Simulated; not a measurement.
# Carriers in SiO2

Aim: where do the bands of SiO2 have their extrema, how heavy are electrons and holes, and what Seebeck coefficient follows?

Method: DFT PBEsol, scalar-relativistic, plane waves, PAW; PAW set soft_1.

Most raw output is cut from this account.

## 1. Starting point

The structure is tetragonal, space group I-42d (No. 122). Conventional cell: a = 4.748 Å, b = 4.748 Å, c = 7.488 Å, α = 90.00°, β = 90.00°, γ = 90.00°. Si has 4 O at 1.62 Å nearest. Nearest to O lie 2 Si at 1.62 Å. Farther neighbours and most contacts between anions are not listed.

## 2. A first look on a coarse mesh

A cheap first run: it tells metal from semiconductor and sets the mesh and the occupations of what follows.

input.yaml reads:

```yaml
crystal:
  lattice:
    - [-2.37405, 2.37405, 3.744]
    - [2.37405, -2.37405, 3.744]
    - [2.37405, 2.37405, -3.744]
  atoms:
    - { symbol: Si, position: [0.0, 0.0, 0.0] }
    - { symbol: Si, position: [0.75, 0.25, 0.5] }
    - { symbol: O, position: [0.99838, 0.625, 0.87338] }
    - { symbol: O, position: [0.375, 0.24838, 0.37338] }
    - { symbol: O, position: [0.75162, 0.125, 0.12662] }
    - { symbol: O, position: [0.875, 0.00162, 0.62662] }
kpoints:
  mp_grid: { grid: [6, 6, 6] }
hamiltonian:
  xc: pbesol
  pseudopotentials: { kind: paw, paw: { folder: soft_1 }, xc_functional: pbe }
scf:
  occupations: { method: gaussian, width: 0.1 }
output:
  forces: true
  stress: true
  eigenvalues: true
basis:
  ecutwfc: 600.0
```

Command:

```console
> dft run input.yaml --threads 8 --pin off --max-ram 16384MiB --backend cpu --events-out ev --progress --plain --runs-dir out
```

The job ended after 1.2 s (8 threads of Arm Neoverse V2, shared host; peak memory 0.43 GiB).

This step gave:

```
free energy                         : -3493.2407 eV
pressure                            : 1.157 GPa
energy per atom                     : -582.2068 eV
volume per atom                     : 14.07 Å³/atom
VBM k                               : 0, 0, 0
CBM k                               : 0, 0, 0
gap on the ground-state mesh        : 5.978 eV
direct gap on the ground-state mesh : 5.978 eV
```

The cell starts compressed (1.2 GPa), and the mesh shows a gap of 5.98 eV.

## 3. Relaxation

Gaps and masses hang on the geometry, which is therefore relaxed at this level first.

Edit input.yaml of step 2 so:

```diff
@@ -18,3 +18,3 @@
 scf:
-  occupations: { method: gaussian, width: 0.1 }
+  occupations: { method: gaussian, width: 0.02 }
 output:
@@ -25 +25,6 @@
   ecutwfc: 600.0
+relax:
+  adjacent_minimum: "off"
+  f_tol: 0.005
+  max_steps: 80
+  cell: { stress_tol: 0.05 }
```

Wall time 9.5 s (8 threads); peak memory 0.5 GiB.

The steps of the relaxation:

| step | energy less that of the first step (eV) | largest force component (eV/Å) | pressure (GPa) | volume (Å³) |
| --- | --- | --- | --- | --- |
| 1 | 0.0000 | 0.0013 | 1.16 | 84.41 |
| 2 | -0.0123 | 0.0444 | 0.57 | 85.18 |
| 3 | -0.0400 | 0.0670 | 0.02 | 88.35 |
| 4 | -0.0444 | 0.0793 | -0.55 | 89.65 |
| 5 | -0.0477 | 0.0122 | 0.18 | 90.83 |
| 6 | -0.0477 | 0.0006 | -0.01 | 91.01 |
| 7* | -0.0489 | 0.0009 | -0.01 | 91.01 |

Relaxation steps marked * repeat the geometry before them on a plane-wave basis chosen anew for their cell, so energy and pressure can jump there.

Forces are held to the 8 operations that the run works with; a distortion that breaks them can't arise in this run.

| conventional cell, symmetrised | before | after | change |
| --- | --- | --- | --- |
| a (Å) | 4.748 | 4.980 | +4.9 % |
| b (Å) | 4.748 | 4.980 | +4.9 % |
| c (Å) | 7.488 | 7.338 | -2.0 % |
| volume (Å³/atom) | 14.07 | 15.17 | +7.8 % |

The atoms that moved most (Å, as changes of fractional coordinates times the final cell):

| atom | dx | dy | dz | length |
| --- | --- | --- | --- | --- |
| O6 | 0.132 | 0.000 | 0.000 | 0.132 |
| O3 | 0.000 | -0.132 | 0.000 | 0.132 |
| O4 | -0.132 | 0.000 | 0.000 | 0.132 |
| O5 | 0.000 | 0.132 | 0.000 | 0.132 |

The relaxed structure:

```xyz
6
Lattice="-2.4902 2.4902 3.6690 2.4902 -2.4902 3.6690 2.4902 2.4902 -3.6690" Properties=species:S:1:pos:R:3 pbc="T T T"
Si    0.0000    0.0000    0.0000
Si    0.0000    2.4902    1.8345
O     1.2451    2.9723    2.7518
O     0.4821    1.2451    0.9173
O    -1.2451    2.0082    2.7518
O    -0.4821    3.7353    0.9173
```

Numbers from this step:

| Property | Result |
| --- | --- |
| free energy | -3493.2896 eV |
| pressure | -0.007240 GPa |
| energy per atom | -582.2149 eV |
| volume per atom | 15.17 Å³/atom |
| gap on the ground-state mesh | 5.819 eV |
| direct gap on the ground-state mesh | 5.819 eV |

The relaxation ends with a largest force component of 9.3e-4 eV/Å and a pressure of -0.01 GPa.

## 4. Tight relaxation

The runs that follow take small differences, which need a base closer to rest than an ordinary relaxation gives.

input.yaml, the sections that differ from step 3:

```yaml
crystal:
  lattice:
    - [-2.4902225713, 2.4902225713, 3.6690358154]
    - [2.4902225713, -2.4902225713, 3.6690358154]
    - [2.4902225713, 2.4902225713, -3.6690358154]
  atoms:
    - { symbol: Si, position: [0.0, 0.0, 0.0] }
    - { symbol: Si, position: [0.75, 0.25, 0.5] }
    - { symbol: O, position: [0.9717891287, 0.625, 0.8467891287] }
    - { symbol: O, position: [0.375, 0.2217891287, 0.3467891287] }
    - { symbol: O, position: [0.7782108713, 0.125, 0.1532108713] }
    - { symbol: O, position: [0.875, 0.0282108713, 0.6532108713] }
scf:
  occupations: { method: fixed }
relax:
  adjacent_minimum: "off"
  f_tol: 0.001
  max_steps: 60
  cell: { stress_tol: 0.01 }
# kpoints, hamiltonian, output, basis: as in step 3
```

The job ended after 5.7 s (8 threads; peak memory 0.5 GiB).

Little changed from the start: no atom moved by 0.005 Å and no cell edge by 0.1 %.

Numbers from this step:

| Quantity | Value |
| --- | --- |
| pressure | -0.003921 GPa |

## 5. Bands over the whole zone

Transport needs the bands over the whole zone. They are solved at fixed density on 12×12×12 points, with empty bands.

input.yaml reads:

```yaml
crystal:
  lattice:
    - [-2.4907661602, 2.4907661602, 3.6679915824]
    - [2.4907661602, -2.4907661602, 3.6679915824]
    - [2.4907661602, 2.4907661602, -3.6679915824]
  atoms:
    - { symbol: Si, position: [0.0, 0.0, 0.0] }
    - { symbol: Si, position: [0.75, 0.25, 0.5] }
    - { symbol: O, position: [0.9717135009, 0.625, 0.8467135009] }
    - { symbol: O, position: [0.375, 0.2217135009, 0.3467135009] }
    - { symbol: O, position: [0.7782864991, 0.125, 0.1532864991] }
    - { symbol: O, position: [0.875, 0.0282864991, 0.6532864991] }
kpoints:
  mp_grid: { grid: [6, 6, 6] }
  band_path:
    path:
      - [[0.0, 0.0, 0.0], [0.0, 0.0, 0.5], [0.25, 0.25, 0.25], [0.0, 0.5, 0.0], [0.0, 0.0, 0.0], [0.5, 0.5, -0.5], [0.36527875, 0.63472125, -0.36527875]]
      - [[-0.36527875, 0.36527875, 0.36527875], [0.0, 0.0, 0.0]]
      - [[0.0, 0.0, 0.5], [-0.2305575, 0.2305575, 0.5]]
      - [[0.5, 0.5, -0.2305575], [0.5, 0.5, -0.5]]
    npoints: 8
hamiltonian:
  xc: pbesol
  pseudopotentials: { kind: paw, paw: { folder: soft_1 }, xc_functional: pbe }
scf:
  occupations: { method: gaussian, width: 0.01 }
  n_extra_bands: 12
output:
  eigenvalues: true
  boltztrap: { nscf_kmesh: [12, 12, 12] }
basis:
  ecutwfc: 600.0
checkpoint:
  read: start.run
  write: ck
  compress: false
  write_wavefunctions: false
  write_every: 100000
```

The job ended after 8.7 s (8 threads; peak memory 0.65 GiB).

This step gave:

```
free energy                         : -3493.2898 eV
energy per atom                     : -582.2150 eV
gap on the ground-state mesh        : 5.820 eV
direct gap on the ground-state mesh : 5.820 eV
```

The electronic bands at the labelled points (eV, zero at the Fermi level of the run; v1 is the highest filled band, c1 the lowest empty one):

| point | v4 | v3 | v2 | v1 | c1 | c2 | c3 | c4 |
| --- | --- | --- | --- | --- | --- | --- | --- | --- |
| Γ | -4.43 | -3.61 | -2.91 | -2.91 | 2.91 | 5.76 | 7.51 | 7.51 |
| halfway | -4.47 | -3.55 | -3.08 | -3.06 | 4.10 | 6.39 | 6.67 | 7.21 |
| X | -3.87 | -3.87 | -3.24 | -3.24 | 6.11 | 6.11 | 7.14 | 7.14 |
| halfway | -3.89 | -3.89 | -3.29 | -3.29 | 6.19 | 6.19 | 6.90 | 6.90 |
| P | -3.91 | -3.91 | -3.35 | -3.35 | 6.36 | 6.36 | 6.61 | 6.61 |
| halfway | -4.19 | -3.88 | -3.44 | -3.10 | 5.57 | 6.23 | 6.67 | 6.94 |
| N | -4.39 | -3.69 | -3.39 | -3.05 | 5.14 | 6.02 | 6.72 | 7.14 |
| halfway | -4.43 | -3.62 | -3.10 | -3.00 | 3.78 | 6.20 | 6.75 | 7.45 |
| Γ | -4.43 | -3.61 | -2.91 | -2.91 | 2.91 | 5.76 | 7.51 | 7.51 |
| halfway | -4.68 | -3.75 | -3.10 | -3.10 | 4.03 | 6.08 | 7.30 | 7.30 |
| M | -4.37 | -4.37 | -3.23 | -3.23 | 5.90 | 5.90 | 7.20 | 7.20 |
| halfway | -4.40 | -4.26 | -3.31 | -3.21 | 5.96 | 6.03 | 6.95 | 7.17 |
| S | -4.32 | -4.04 | -3.54 | -3.17 | 6.04 | 6.39 | 6.41 | 7.09 |
| jump to S0 | -4.32 | -4.04 | -3.54 | -3.17 | 6.04 | 6.39 | 6.41 | 7.09 |
| halfway | -4.31 | -3.61 | -3.25 | -3.01 | 4.13 | 6.46 | 6.58 | 7.50 |
| Γ | -4.43 | -3.61 | -2.91 | -2.91 | 2.91 | 5.76 | 7.51 | 7.51 |
| jump to X | -3.87 | -3.87 | -3.24 | -3.24 | 6.11 | 6.11 | 7.14 | 7.14 |
| halfway | -3.88 | -3.88 | -3.31 | -3.31 | 6.21 | 6.21 | 7.05 | 7.05 |
| R | -3.98 | -3.98 | -3.37 | -3.37 | 6.45 | 6.45 | 6.64 | 6.64 |
| jump to G | -3.98 | -3.98 | -3.37 | -3.37 | 6.45 | 6.45 | 6.64 | 6.64 |
| halfway | -4.26 | -4.26 | -3.29 | -3.29 | 6.09 | 6.09 | 6.95 | 6.95 |
| M | -4.37 | -4.37 | -3.23 | -3.23 | 5.90 | 5.90 | 7.20 | 7.20 |

The path shows a direct gap of 5.82 eV (valence top at Γ, conduction bottom at Γ).

## 6. Curvature at the band edges

Central differences along 13 directions give the curvature at each extremum. Two step lengths are used, which the caption names.

input.yaml, the sections that differ from step 5:

```yaml
kpoints:
  mp_grid: { grid: [6, 6, 6] }
output:
  eigenvalues: true
  eigenstates:
    kpoints:
      - [0.0, 0.0, 0.0]
      - [-0.003171342, 0.003171342, 0.003171342]
      - [0.003171342, -0.003171342, 0.003171342]
      - [0.004670232, 0.004670232, -0.004670232]
      - [0.0, 0.0, 0.004484955]
      - [-0.004484955, 0.004484955, 0.0]
      - [0.001059875, 0.00554483, -0.001059875]
      - [-0.00554483, -0.001059875, 0.00554483]
      [... 98 more points cut here ...]
# crystal, hamiltonian, scf, basis, checkpoint: as in step 5
```

Wall time 5.7 s (8 threads); peak memory 0.54 GiB; 42 s of CPU time.

This step gave:

```
gap                             : 5.819 eV
least direct gap at the extrema : 5.819 eV
```

Principal masses from central differences at 0.008 and 0.03 1/Å; none where several bands meet, where no mass tensor could be fitted or where the gap at the point is too small for a parabola. Band extrema:

| band | point | k1 | k2 | k3 | valleys in the zone | degeneracy | E - E_VBM (eV) | direct gap there (eV) | m1 (m_e) | m2 (m_e) | m3 (m_e) | DOS mass of one valley (m_e) | conductivity mass (m_e) | non-parabolicity (1/eV) |
| --- | --- | --- | --- | --- | --- | --- | --- | --- | --- | --- | --- | --- | --- | --- |
| conduction | Γ | 0 | 0 | 0 | 1 | 1 | 5.819 | 5.819 | 0.542 | 0.55 | 0.55 | 0.547 | 0.547 | - |
| valence | Γ | 0 | 0 | 0 | 1 | 2 | 0 | 5.819 | - | - | - | - | - | - |

Cartesian directions of the cell. Directional masses, by row:

| band | point | branch from the edge | offset from the edge (eV) | m along 100 (m_e) | m along 010 (m_e) | m along 001 (m_e) | m along 110 (m_e) | m along 101 (m_e) | m along 011 (m_e) | m along 111 (m_e) |
| --- | --- | --- | --- | --- | --- | --- | --- | --- | --- | --- |
| conduction | Γ | 1 | 0 | 0.55 | 0.55 | 0.542 | 0.55 | 0.546 | 0.546 | 0.547 |
| valence | Γ | 1 | 0 | 6.97 | 6.97 | 2.63 | 3.96 | 3.81 | 3.81 | 3.38 |
| valence | Γ | 2 | 0 | 2.66 | 2.66 | 2.63 | 3.76 | 2.65 | 2.65 | 3.29 |

The band alignment (eV, zero at the valence-band maximum):

|  | energy (eV) |
| --- | --- |
| conduction Γ | 5.82 |
| valence Γ | 0.00 |
| valence Γ | 0.00 |

The refined gap is 5.819 eV, within a few meV of the value on the ground-state mesh.

[end of part 1 of 2]

[Launcher and loader lines and one remark on files are left out of these logs.]

[Logs are printed without paths, hosts, clocks, repeated set-up lines and the standing remarks that a program may print on its own settings, such as how far it seeks lower states.]

[Hosts, paths, dates, database ids (printed as entryN), source tags and the programs' standing remarks are cut or masked in the printed files.]
